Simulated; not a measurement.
**Nickel: exchange against strain, a fit and a prediction**

One exchange coupling of Nickel was computed for several values of isotropic strain. Fit a simple law to all rows but one, and predict the row left out.

Program: an electronic-structure code. Level of theory: PBEsol; plane-wave spin-polarised DFT, collinear, PAW, exchange couplings from one run's states; PAW set soft_1. Results are calculated unless marked as measured.

## (1) The starting structure

Symmetry: Fm-3m, No. 225, cubic system. The conventional cell has a = 3.524 Å, b = 3.524 Å, c = 3.524 Å, α = 90.00°, β = 90.00°, γ = 90.00°. Ni has 12 Ni at 2.49 Å nearest.

## (2) The reference run

The input, input.yaml:

```yaml
crystal:
  lattice:
    - [0.0, 1.761935, 1.761935]
    - [1.761935, 0.0, 1.761935]
    - [1.761935, 1.761935, 0.0]
  atoms:
    - { symbol: Ni, position: [0.0, 0.0, 0.0], spin: 0.7 }
magnetization:
  spin_polarized: true
kpoints:
  mp_grid: { grid: [20, 20, 20] }
  band_path:
    path:
      - [0.0, 0.0, 0.0]
      - [0.5, 0.0, 0.5]
      - [0.625, 0.25, 0.625]
      - [0.375, 0.375, 0.75]
      - [0.0, 0.0, 0.0]
      - [0.5, 0.5, 0.5]
      - [0.5, 0.25, 0.75]
    npoints: 11
hamiltonian:
  xc: pbesol
  pseudopotentials: { kind: paw, paw: { folder: soft_1 }, xc_functional: pbe }
scf:
  occupations: { method: fermi_dirac, width: 0.1 }
  lower_state_search: "off"
output:
  write_bands: true
  eigenstates:
    nscf_kmesh: { grid: [20, 20, 20] }
    top_band: c18
    exchange_couplings: { magnetic: [{ species: Ni }] }
checkpoint:
  read: ground.run
```

The run is started by

```
$ dft run input.yaml --threads 4 --pin off --max-ram 8192MiB --backend cpu --events-out ev --progress --plain --runs-dir out
```

Numbers of over 12 decimals in the logs are rounded to 6 here.

The log of the run:

```text
[...]
k-point 0 ↑: bands = [... 5 lower, 15.2113, 15.2113, 15.2113, 16.3732, 16.3732, 41.0535, 44.9205, 44.9205, ... 1 higher]
  k-point 1 ↑: bands = [... 5 lower, 15.1856, 15.2336, 15.2336, 16.3636, 16.3636, 40.7524, 43.5312, 44.6427, ... 1 higher]
  k-point 2 ↑: bands = [... 5 lower, 15.1145, 15.2938, 15.2938, 16.3414, 16.3414, 39.2965, 42.3280, 44.0944, ... 1 higher]
  k-point 255 ↓: bands = [... 5 lower, 15.1407, 15.1407, 16.9098, 18.0214, 25.4230, 25.4230, 27.6774, 28.6774, ... 1 higher]
[key lines of the parts left out:]
SCF converged after 2 iterations
Magnetization: 0.6293 μB (9.3147 up, 8.6853 down)
Free energy (F): -5804.988524 eV
Fermi energy:    17.633517 eV
```

Wall time 2.2 min (4 threads of AMD EPYC 9R14 (Zen 4), shared host); peak memory 1.3 GiB; 8.8 min of CPU time.

The state is ferromagnetic, the couplings are taken by the formula for constrained moments, and E = −Σ J_ij e_i·e_j over ordered pairs of unit vectors. The series follows the Ni–Ni pairs at 2.49 Å that are the strongest in this run. The other runs scale the cell and the atoms with it by 1 + ε, without relaxing, and converge the same order anew.

## (3) The series

| strain ε (%) | J (meV) | mean-field temperature (K) | largest moment (μB) | cheapest rotation on the mesh | gap |
| --- | --- | --- | --- | --- | --- |
| -4 | 6.106 | 631 | 0.62 | not negative | none |
| -2 | 5.906 | 612 | 0.65 | not negative | none |
| -1 | 5.795 | 599 | 0.66 | not negative | none |
| 0 | 5.667 | 584 | 0.66 | not negative | none |
| +1 | 5.561 | 571 | 0.67 | not negative | none |
| +2 | ? | ? | ? | ? | ? |
| +4 | 5.303 | 536 | 0.70 | not negative | none |

The cheapest rotation is the lowest energy of a small turn of the moments; a negative one marks a state that is not the lowest by its couplings. Wanted: J at strain ε = +2 %.

## (4) The fit

J is a net of several terms, and no law is assured; as a first guess try a power of the distance, |J| ∝ d^(−n), a straight line of ln|J| against ln(1 + ε): ln|J| = a + b ln(1 + ε), with n = −b.

| x = ln(1 + ε) | y = ln\|J\| | x − x̄ | y − ȳ | fit |
| --- | --- | --- | --- | --- |
| -0.04082 | 1.809 | -0.0372 | 0.0658 | 1.810 |
| -0.02020 | 1.776 | -0.0166 | 0.0325 | 1.773 |
| -0.01005 | 1.757 | -0.00640 | 0.0135 | 1.755 |
| 0 | 1.735 | 0.00365 | -0.00883 | 1.737 |
| 0.009950 | 1.716 | 0.0136 | -0.0277 | 1.719 |
| 0.03922 | 1.668 | 0.0429 | -0.0752 | 1.667 |

With x̄ = -0.003651 and ȳ = 1.743, least squares gives b = Σ(x − x̄)(y − ȳ)/Σ(x − x̄)² = -1.796 and a = ȳ − b x̄ = 1.737. At x = 0.01980 the line gives y = 1.701, so J = 5.48 meV.

## (5) Summary of results

```json
{
 "J predicted by the fit": "5.48 meV",
 "J of the withheld run": "5.47 meV",
 "mean-field temperature of the withheld run": "558 K",
 "largest moment of the withheld run": "0.684 μB",
 "its cheapest rotation and gap": "not negative, none"
}
```

In words: The fit predicts 5.48 meV, and the withheld run gave 5.47 meV: a miss of under 1 %. The line holds the rows used within 1 % of J. The mean exponent is n = 1.8; between neighbouring rows it runs from 1.6 to 2.2.

**Limits.** Computed site moments are counted inside spheres whose size follows the cell. Atoms were strained with the cell and not relaxed. Temperatures are mean-field values for classical spins, which lie above the model's own transition. Against total energies, removing the moments altogether costs 34 meV a magnetic atom in free energy at this smearing and 51 meV at zero width, no more than the order of the 75 meV that disordering costs in the model, so a model of fixed moments is doubtful. The cell is a database entry; whether it is the phase that this substance takes at low temperature was not checked, so the results belong to this structure alone. The program's own search for lower states was off in the run that this rests on.

[Logs and program files are shortened in this print: banners, set-up blocks, solver, clock and traceback lines can be left out without a mark of their own.]

[Logs are printed without paths, hosts, clocks, repeated set-up lines and the standing remarks that a program may print on its own settings, such as how far it seeks lower states.]

[Hosts, paths, dates, database ids (printed as entryN), source tags and the programs' standing remarks are cut or masked in the printed files.]

[Where a cell is said to come from a database of computed structures, the database is the Materials Project.]
